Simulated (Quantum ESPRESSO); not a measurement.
# Strain and the band edges of MgS (Niningerite)

What does a small strain do to the gap and valleys of MgS (Niningerite)?

Calculated with Quantum ESPRESSO 7.5; DFT PBEsol, scalar-relativistic, plane waves, PseudoDojo norm-conserving pseudopotentials.

**1. Starting point**

It takes space group Fm-3m (No. 225, cubic). The conventional cell has a = 5.203 Å, b = 5.203 Å, c = 5.203 Å, α = 90.00°, β = 90.00°, γ = 90.00°. Nearest to Mg lie 6 S at 2.60 Å. Nearest to S lie 6 Mg at 2.60 Å. Farther neighbours and most contacts between anions are not listed.

**2. Ground state**

The self-consistent density of the unstrained cell, on which its band runs build.

Contents of scf.in:

```
 &control
    calculation='scf',
    prefix='x',
    outdir='./tmp',
    pseudo_dir='./pseudo',
    tprnfor=.true.,
    tstress=.true.,
 /
 &system
    ibrav=0,
    nat=2,
    ntyp=2,
    ecutwfc=84.0,
    occupations='fixed',
    nbnd=10,
 /
 &electrons
    conv_thr=1.0d-12,
    mixing_beta=0.7,
    electron_maxstep=100,
 /
ATOMIC_SPECIES
 Mg     24.3050  Mg.upf
 S      32.0600  S.upf
CELL_PARAMETERS angstrom
     0.000000000    2.601650000    2.601650000
     2.601650000    0.000000000    2.601650000
     2.601650000    2.601650000    0.000000000
ATOMIC_POSITIONS crystal
 Mg     0.000000000   0.000000000   0.000000000
 S      0.500000000   0.500000000   0.500000000
K_POINTS automatic
 8 8 8 0 0 0
```

Started as:

```bash
$ OMP_NUM_THREADS=1 mpirun -n 4 pw.x -nk 4 -in scf.in > scf.out
```

The program printed:

```text
Program PWSCF v.7.5

     This program is part of the open-source Quantum ESPRESSO suite
     for quantum simulation of materials; please cite
         "P. Giannozzi et al., J. Phys.:Condens. Matter 21 395502 (2009);
         "P. Giannozzi et al., J. Phys.:Condens. Matter 29 465901 (2017);
         "P. Giannozzi et al., J. Chem. Phys. 152 154105 (2020);
     in publications or presentations arising from this work. More details at

     Message from routine setup:
[...]
Total force =     0.000000     Total SCF correction =     0.000000

     Computing stress (Cartesian axis) and pressure

          total   stress  (Ry/bohr**3)                   (kbar)     P=       -8.86
  -0.00006021   0.00000000   0.00000000           -8.86        0.00        0.00
   0.00000000  -0.00006021   0.00000000            0.00       -8.86        0.00
   0.00000000   0.00000000  -0.00006021            0.00        0.00       -8.86

     Writing all to output data dir ./tmp/x.save/ :
     XML data file, charge density, pseudopotentials, collected wavefunctions

   JOB DONE.
[key lines of the parts left out:]
!    total energy              =    -140.86259033 Ry
convergence has been achieved in  10 iterations
```

Run time: 7 s. Hardware: 4 MPI ranks of Arm Neoverse V1, shared host; peak memory 0.08 GiB.

Numbers from this step:

* free energy: -1916.5332 eV
* energy per atom: -958.2666 eV
* volume per atom: 17.61 Å³
* pressure: -0.8860 GPa
* gap on the ground-state mesh: 2.703 eV

At this level the gap is 2.70 eV on the k-mesh of the self-consistent run, which can miss the band edges.

**3. Curvature at the band edges**

The curvature is taken from levels at small steps around each extremum, in 13 directions and at two step lengths.

Contents of bands.in:

```
 &control
  verbosity = 'high'
    calculation='bands',
    prefix='x',
    outdir='./tmp',
    pseudo_dir='./pseudo',
 /
 &system
  nbnd = 16
    ibrav=0,
    nat=2,
    ntyp=2,
    ecutwfc=84.0,
    occupations='fixed',
 /
 &electrons
  diago_full_acc = .true.
  diago_thr_init = 1.0d-9
    conv_thr=1.0d-12,
    mixing_beta=0.7,
    electron_maxstep=100,
 /
ATOMIC_SPECIES
 Mg     24.3050  Mg.upf
 S      32.0600  S.upf
CELL_PARAMETERS angstrom
     0.000000000    2.601650000    2.601650000
     2.601650000    0.000000000    2.601650000
     2.601650000    2.601650000    0.000000000
ATOMIC_POSITIONS crystal
 Mg     0.000000000   0.000000000   0.000000000
 S      0.500000000   0.500000000   0.500000000
K_POINTS crystal
 159
   0.000000000 -0.500000000 -0.500000000 1
   0.000000000 -0.483437382 -0.483437382 1
   0.016562618 -0.500000000 -0.483437382 1
   0.016562618 -0.483437382 -0.500000000 1
   0.011711540 -0.488288460 -0.476576921 1
  -0.011711540 -0.488288460 -0.500000000 1
   0.011711540 -0.476576921 -0.488288460 1
  -0.011711540 -0.500000000 -0.488288460 1
      [... 151 more points cut here ...]
```

Started as:

```bash
$ OMP_NUM_THREADS=1 mpirun -n 4 pw.x -nk 4 -in bands.in > bands.out
```

The program printed:

```text
[banner, memory and clock lines left out]
Program PWSCF v.7.5

     Atomic positions and unit cell read from directory:
     ./tmp/x.save/

     Message from routine setup:
     using ibrav=0 with symmetry is DISCOURAGED, use correct ibrav instead

     G-vector sticks info

     bravais-lattice index     =            0
     lattice parameter (alat)  =       6.9528  a.u.
     unit-cell volume          =     237.6694 (a.u.)^3
     number of atoms/cell      =            2
     number of atomic types    =            2
     number of electrons       =        16.00
[...]
k =-0.6837-0.0000 0.0000 (  3086 PWs)   bands (ev):

   -68.0905 -35.0402 -35.0367 -35.0367  -4.6722   2.0732   4.6128   4.6128
[...]
k =-0.7071 0.0234 0.0000 (  3080 PWs)   bands (ev):

[...]
k =-0.7071 0.0000 0.0234 (  3080 PWs)   bands (ev):

[...]
[... levels at further points cut ...]
          k = 0.0101-0.0101-0.0101 (  3119 PWs)   bands (ev):

   -68.0909 -35.0342 -35.0342 -35.0342  -6.3649   6.2932   6.3102   6.3102
     9.9172  14.1462  14.1588  14.1588  16.5589  16.5589  18.6435  19.4344

     XML data file, pseudopotentials, collected wavefunctions
```

Wall time 24 s (4 MPI ranks); peak memory 0.09 GiB; 98 s of CPU time.

This step gave:

| Property | Result |
| --- | --- |
| gap | 2.703 eV |
| least direct gap at the extrema | 3.590 eV |

Principal masses from central differences at 0.008 and 0.03 1/Å; none where several bands meet, where no mass tensor could be fitted or where the gap at the point is too small for a parabola; 0.04 and 0.08 1/Å away from Γ, extrapolated to zero step, since the plane-wave count jumps with k. Band extrema:

```
      band  point  k1    k2    k3  valleys in the zone  degeneracy  E - E_VBM (eV)  direct gap there (eV)  m1 (m_e)  m2 (m_e)  m3 (m_e)  DOS mass of one valley (m_e)  conductivity mass (m_e)  non-parabolicity (1/eV)
conduction      X   0  -0.5  -0.5                    3           1           2.703                  4.405     0.289     0.289     0.527                         0.353                     0.34                        -
conduction      Γ   0     0     0                    1           1            3.59                   3.59     0.214     0.214     0.214                         0.214                    0.214                        -
   valence      Γ   0     0     0                    1           3               0                   3.59         -         -         -                             -                        -                        -
```

The refined gap is 2.703 eV, within a few meV of the value on the ground-state mesh. The valence top is threefold here, which spin–orbit coupling would split.

**4. Ground state of the strained cell: uniform, +1 %**

Uniform scaling of the cell gives the volume potentials and the stiffness against it.

The cell differs from the one that the last finished run ended in (a 3.679 → 3.716 Å, b 3.679 → 3.716 Å, c 3.679 → 3.716 Å).

scf.in: that of step 2 with these lines changed.

```diff
@@ -17,3 +17,3 @@
  &electrons
-    conv_thr=1.0d-12,
+    conv_thr=1.0d-10,
     mixing_beta=0.7,
@@ -25,5 +25,5 @@
 CELL_PARAMETERS angstrom
-     0.000000000    2.601650000    2.601650000
-     2.601650000    0.000000000    2.601650000
-     2.601650000    2.601650000    0.000000000
+     0.000000000    2.627666500    2.627666500
+     2.627666500    0.000000000    2.627666500
+     2.627666500    2.627666500    0.000000000
 ATOMIC_POSITIONS crystal
@@ -32,2 +32,2 @@
 K_POINTS automatic
- 8 8 8 0 0 0
+ 6 6 6 0 0 0
```

Started as:

```bash
$ OMP_NUM_THREADS=1 mpirun -n 4 pw.x -nk 4 -in scf.in > scf.out
```

The program printed:

```text
[banner, memory and clock lines left out]
Program PWSCF v.7.5

     Message from routine setup:
     using ibrav=0 with symmetry is DISCOURAGED, use correct ibrav instead

     G-vector sticks info

     bravais-lattice index     =            0
     lattice parameter (alat)  =       7.0224  a.u.
     unit-cell volume          =     244.8710 (a.u.)^3
     number of atoms/cell      =            2
     number of atomic types    =            2
     number of electrons       =        16.00
[...]
atom    2 type  2   force =     0.00000000    0.00000000    0.00000000

     Total force =     0.000000     Total SCF correction =     0.000000

     Computing stress (Cartesian axis) and pressure

          total   stress  (Ry/bohr**3)                   (kbar)     P=      -29.53
  -0.00020073  -0.00000000  -0.00000000          -29.53       -0.00       -0.00
  -0.00000000  -0.00020073  -0.00000000           -0.00      -29.53       -0.00
  -0.00000000  -0.00000000  -0.00020073           -0.00       -0.00      -29.53

     XML data file, charge density, pseudopotentials, collected wavefunctions
[key lines of the parts left out:]
!    total energy              =    -140.86143698 Ry
convergence has been achieved in   9 iterations
```

Wall time 4 s (4 MPI ranks); peak memory 0.33 GiB; 16 s of CPU time.

The run ends at a pressure of -2.95 GPa.

**5. Strained cell: uniform, +1 %**

The levels at the band extrema in this cell.

Contents of bands.in:

```
 &control
  verbosity = 'high'
    calculation='bands',
    prefix='x',
    outdir='./tmp',
    pseudo_dir='./pseudo',
 /
 &system
  nbnd = 16
    ibrav=0,
    nat=2,
    ntyp=2,
    ecutwfc=84.0,
    occupations='fixed',
 /
 &electrons
  diago_full_acc = .true.
  diago_thr_init = 1.0d-9
    conv_thr=1.0d-10,
    mixing_beta=0.7,
    electron_maxstep=100,
 /
ATOMIC_SPECIES
 Mg     24.3050  Mg.upf
 S      32.0600  S.upf
CELL_PARAMETERS angstrom
     0.000000000    2.627666500    2.627666500
     2.627666500    0.000000000    2.627666500
     2.627666500    2.627666500    0.000000000
ATOMIC_POSITIONS crystal
 Mg     0.000000000   0.000000000   0.000000000
 S      0.500000000   0.500000000   0.500000000
K_POINTS crystal
 4
   0.000000000  0.500000000  0.500000000 1
   0.500000000  0.000000000  0.500000000 1
   0.500000000  0.500000000  0.000000000 1
   0.000000000  0.000000000  0.000000000 1
```

Started as:

```bash
$ OMP_NUM_THREADS=1 mpirun -n 4 pw.x -nk 4 -in bands.in > bands.out
```

The program printed:

```text
[banner, memory and clock lines left out]
Program PWSCF v.7.5

     Atomic positions and unit cell read from directory:
     ./tmp/x.save/

     Message from routine setup:
     using ibrav=0 with symmetry is DISCOURAGED, use correct ibrav instead

     G-vector sticks info

     bravais-lattice index     =            0
     lattice parameter (alat)  =       7.0224  a.u.
     unit-cell volume          =     244.8710 (a.u.)^3
     number of atoms/cell      =            2
     number of atomic types    =            2
     number of electrons       =        16.00
[...]
-68.4964 -35.4415 -35.4384 -35.4384  -4.9334   1.8808   4.3384   4.3384
     8.6150  10.3146  17.5500  18.5920  18.9405  18.9405  21.3857  21.3857

          k = 0.0000 0.7071 0.0000 (  3218 PWs)   bands (ev):

   -68.4964 -35.4415 -35.4384 -35.4384  -4.9334   1.8808   4.3384   4.3384
[...]
k = 0.0000 0.0000 0.7071 (  3218 PWs)   bands (ev):

[...]
k = 0.0000 0.0000 0.0000 (  3143 PWs)   bands (ev):

   -68.4968 -35.4363 -35.4363 -35.4363  -6.5362   5.9754   5.9754   5.9754
     9.3368  13.8326  13.8326  13.8326  16.2027  16.2027  18.2117  18.8464

     XML data file, pseudopotentials, collected wavefunctions
```

Wall time 1.3 s (4 MPI ranks); peak memory 0.33 GiB.

From the highest filled level of the list; bands 1 to 8 are filled. Levels at the listed points:

```
 k1   k2   k3  band 6 (eV)  band 7 (eV)  band 8 (eV)  band 9 (eV)  band 10 (eV)  band 11 (eV)
  0  0.5  0.5       -4.095       -1.637       -1.637        2.639         4.339         11.57
0.5    0  0.5       -4.095       -1.637       -1.637        2.639         4.339         11.57
0.5  0.5    0       -4.095       -1.637       -1.637        2.639         4.339         11.57
  0    0    0            0            0            0        3.361         7.857         7.857
```

**6. Ground state of the strained cell: uniform, -1 %**

The opposite sign, so that central differences cancel the even orders.

The cell differs from the one that the last finished run ended in (a 3.716 → 3.642 Å, b 3.716 → 3.642 Å, c 3.716 → 3.642 Å).

scf.in: that of step 4 with these lines changed.

```diff
@@ -25,5 +25,5 @@
 CELL_PARAMETERS angstrom
-     0.000000000    2.627666500    2.627666500
-     2.627666500    0.000000000    2.627666500
-     2.627666500    2.627666500    0.000000000
+     0.000000000    2.575633500    2.575633500
+     2.575633500    0.000000000    2.575633500
+     2.575633500    2.575633500    0.000000000
 ATOMIC_POSITIONS crystal
```

Started as:

```bash
$ OMP_NUM_THREADS=1 mpirun -n 4 pw.x -nk 4 -in scf.in > scf.out
```

The program printed:

```text
[banner, memory and clock lines left out]
Program PWSCF v.7.5

     Message from routine setup:
     using ibrav=0 with symmetry is DISCOURAGED, use correct ibrav instead

     G-vector sticks info

     bravais-lattice index     =            0
     lattice parameter (alat)  =       6.8833  a.u.
     unit-cell volume          =     230.6103 (a.u.)^3
     number of atoms/cell      =            2
     number of atomic types    =            2
     number of electrons       =        16.00
[...]
atom    2 type  2   force =     0.00000000    0.00000000   -0.00000000

     Total force =     0.000000     Total SCF correction =     0.000000

     Computing stress (Cartesian axis) and pressure

          total   stress  (Ry/bohr**3)                   (kbar)     P=       15.33
   0.00010420   0.00000000  -0.00000000           15.33        0.00       -0.00
   0.00000000   0.00010420  -0.00000000            0.00       15.33       -0.00
  -0.00000000   0.00000000   0.00010420           -0.00        0.00       15.33

     XML data file, charge density, pseudopotentials, collected wavefunctions
[key lines of the parts left out:]
!    total energy              =    -140.86221820 Ry
convergence has been achieved in   9 iterations
```

Elapsed: 3.9 s, on 4 MPI ranks; peak memory 0.33 GiB.

A gap read on the k-mesh alone can miss the band edges.

**7. Strained cell: uniform, -1 %**

bands.in: that of step 5 with these lines changed.

```diff
@@ -26,5 +26,5 @@
 CELL_PARAMETERS angstrom
-     0.000000000    2.627666500    2.627666500
-     2.627666500    0.000000000    2.627666500
-     2.627666500    2.627666500    0.000000000
+     0.000000000    2.575633500    2.575633500
+     2.575633500    0.000000000    2.575633500
+     2.575633500    2.575633500    0.000000000
 ATOMIC_POSITIONS crystal
```

Started as:

```bash
$ OMP_NUM_THREADS=1 mpirun -n 4 pw.x -nk 4 -in bands.in > bands.out
```

The program printed:

```text
[banner, memory and clock lines left out]
Program PWSCF v.7.5

     Atomic positions and unit cell read from directory:
     ./tmp/x.save/

     Message from routine setup:
     using ibrav=0 with symmetry is DISCOURAGED, use correct ibrav instead

     G-vector sticks info

     bravais-lattice index     =            0
     lattice parameter (alat)  =       6.8833  a.u.
     unit-cell volume          =     230.6103 (a.u.)^3
     number of atoms/cell      =            2
     number of atomic types    =            2
     number of electrons       =        16.00
[...]
-67.6784 -34.6330 -34.6290 -34.6290  -4.3821   2.2595   4.8962   4.8962
     9.4284  10.8285  18.8294  19.4479  20.2465  20.2465  22.3219  22.3219

          k = 0.0000 0.7071 0.0000 (  3002 PWs)   bands (ev):

   -67.6784 -34.6330 -34.6290 -34.6290  -4.3821   2.2595   4.8962   4.8962
[...]
k = 0.0000 0.0000 0.7071 (  3002 PWs)   bands (ev):

[...]
k = 0.0000 0.0000 0.0000 (  2975 PWs)   bands (ev):

   -67.6789 -34.6261 -34.6261 -34.6261  -6.1872   6.6678   6.6678   6.6678
    10.4949  14.4883  14.4883  14.4883  16.9597  16.9597  19.0495  20.0517

     XML data file, pseudopotentials, collected wavefunctions
```

It took 1.3 s on 4 MPI ranks; peak memory 0.33 GiB; 5.1 s of CPU time.

From the highest filled level of the list; bands 1 to 8 are filled. Levels at the listed points:

```
 k1   k2   k3  band 6 (eV)  band 7 (eV)  band 8 (eV)  band 9 (eV)  band 10 (eV)  band 11 (eV)
  0  0.5  0.5       -4.408       -1.772       -1.772        2.761         4.161         12.16
0.5    0  0.5       -4.408       -1.772       -1.772        2.761         4.161         12.16
0.5  0.5    0       -4.408       -1.772       -1.772        2.761         4.161         12.16
  0    0    0            0            0            0        3.827         7.821         7.821
```

**8. Ground state of the strained cell: along z, +1 %**

A stretch along z lowers the symmetry: it can split degenerate edges and shift valleys on the z axis against those on x and y.

The cell differs from the one that the last finished run ended in (a 3.642 → 3.698 Å, b 3.642 → 3.698 Å, c 3.642 → 3.679 Å, γ 60.0 → 59.7°).

scf.in: that of step 6 with these lines changed.

```diff
@@ -25,5 +25,5 @@
 CELL_PARAMETERS angstrom
-     0.000000000    2.575633500    2.575633500
-     2.575633500    0.000000000    2.575633500
-     2.575633500    2.575633500    0.000000000
+     0.000000000    2.601650000    2.627666500
+     2.601650000    0.000000000    2.627666500
+     2.601650000    2.601650000    0.000000000
 ATOMIC_POSITIONS crystal
```

Started as:

```bash
$ OMP_NUM_THREADS=1 mpirun -n 4 pw.x -nk 4 -in scf.in > scf.out
```

The program printed:

```text
[banner, memory and clock lines left out]
Program PWSCF v.7.5

     Message from routine setup:
     using ibrav=0 with symmetry is DISCOURAGED, use correct ibrav instead

     G-vector sticks info

     bravais-lattice index     =            0
     lattice parameter (alat)  =       6.9877  a.u.
     unit-cell volume          =     240.0461 (a.u.)^3
     number of atoms/cell      =            2
     number of atomic types    =            2
     number of electrons       =        16.00
[...]
atom    2 type  2   force =     0.00000000    0.00000000    0.00000000

     Total force =     0.000000     Total SCF correction =     0.000000

     Computing stress (Cartesian axis) and pressure

          total   stress  (Ry/bohr**3)                   (kbar)     P=      -15.71
  -0.00008483   0.00000000  -0.00000000          -12.48        0.00       -0.00
   0.00000000  -0.00008483   0.00000000            0.00      -12.48        0.00
   0.00000000   0.00000000  -0.00015080            0.00        0.00      -22.18

     XML data file, charge density, pseudopotentials, collected wavefunctions
[key lines of the parts left out:]
!    total energy              =    -140.86212660 Ry
convergence has been achieved in   9 iterations
```

The job ended after 6.5 s (4 MPI ranks; peak memory 0.33 GiB).

The run ends at a pressure of -1.57 GPa.

**9. Strained cell: along z, +1 %**

bands.in: that of step 7 with these lines changed.

```diff
@@ -26,5 +26,5 @@
 CELL_PARAMETERS angstrom
-     0.000000000    2.575633500    2.575633500
-     2.575633500    0.000000000    2.575633500
-     2.575633500    2.575633500    0.000000000
+     0.000000000    2.601650000    2.627666500
+     2.601650000    0.000000000    2.627666500
+     2.601650000    2.601650000    0.000000000
 ATOMIC_POSITIONS crystal
```

Started as:

```bash
$ OMP_NUM_THREADS=1 mpirun -n 4 pw.x -nk 4 -in bands.in > bands.out
```

The program printed:

```text
[banner, memory and clock lines left out]
Program PWSCF v.7.5

     Atomic positions and unit cell read from directory:
     ./tmp/x.save/

     Message from routine setup:
     using ibrav=0 with symmetry is DISCOURAGED, use correct ibrav instead

     G-vector sticks info

     bravais-lattice index     =            0
     lattice parameter (alat)  =       6.9877  a.u.
     unit-cell volume          =     240.0461 (a.u.)^3
     number of atoms/cell      =            2
     number of atomic types    =            2
     number of electrons       =        16.00
[...]
-68.2279 -35.1750 -35.1748 -35.1718  -4.7420   2.0071   4.4621   4.5477
     8.8640  10.4711  17.9999  18.8773  19.2092  19.4807  21.5697  21.7644

          k = 0.0000 0.7107 0.0000 (  3122 PWs)   bands (ev):

   -68.2279 -35.1750 -35.1748 -35.1718  -4.7420   2.0071   4.4621   4.5477
[...]
k = 0.0000 0.0000 0.7036 (  3138 PWs)   bands (ev):

[...]
k = 0.0000 0.0000 0.0000 (  3127 PWs)   bands (ev):

   -68.2283 -35.1724 -35.1693 -35.1693  -6.4225   6.1855   6.1855   6.2283
     9.7116  13.9797  14.0812  14.0812  16.3817  16.5172  18.4865  19.0463

     XML data file, pseudopotentials, collected wavefunctions
```

Wall time 1.3 s (4 MPI ranks); peak memory 0.33 GiB; 5 s of CPU time.

From the highest filled level of the list; bands 1 to 8 are filled. Levels at the listed points:

```
 k1   k2   k3  band 6 (eV)  band 7 (eV)  band 8 (eV)  band 9 (eV)  band 10 (eV)  band 11 (eV)
  0  0.5  0.5       -4.221       -1.766       -1.681        2.636         4.243         11.77
0.5    0  0.5       -4.221       -1.766       -1.681        2.636         4.243         11.77
0.5  0.5    0       -4.232        -1.68        -1.68        2.687         4.278         11.67
  0    0    0      -0.0428      -0.0428            0        3.483         7.751         7.853
```

[end of part 1 of 2]

[Launcher and loader lines and one remark on files are left out of these logs.]

[Logs are printed without paths, hosts, clocks, repeated set-up lines and the standing remarks that a program may print on its own settings, such as how far it seeks lower states.]

[Hosts, paths, dates, database ids (printed as entryN), source tags and the programs' standing remarks are cut or masked in the printed files.]
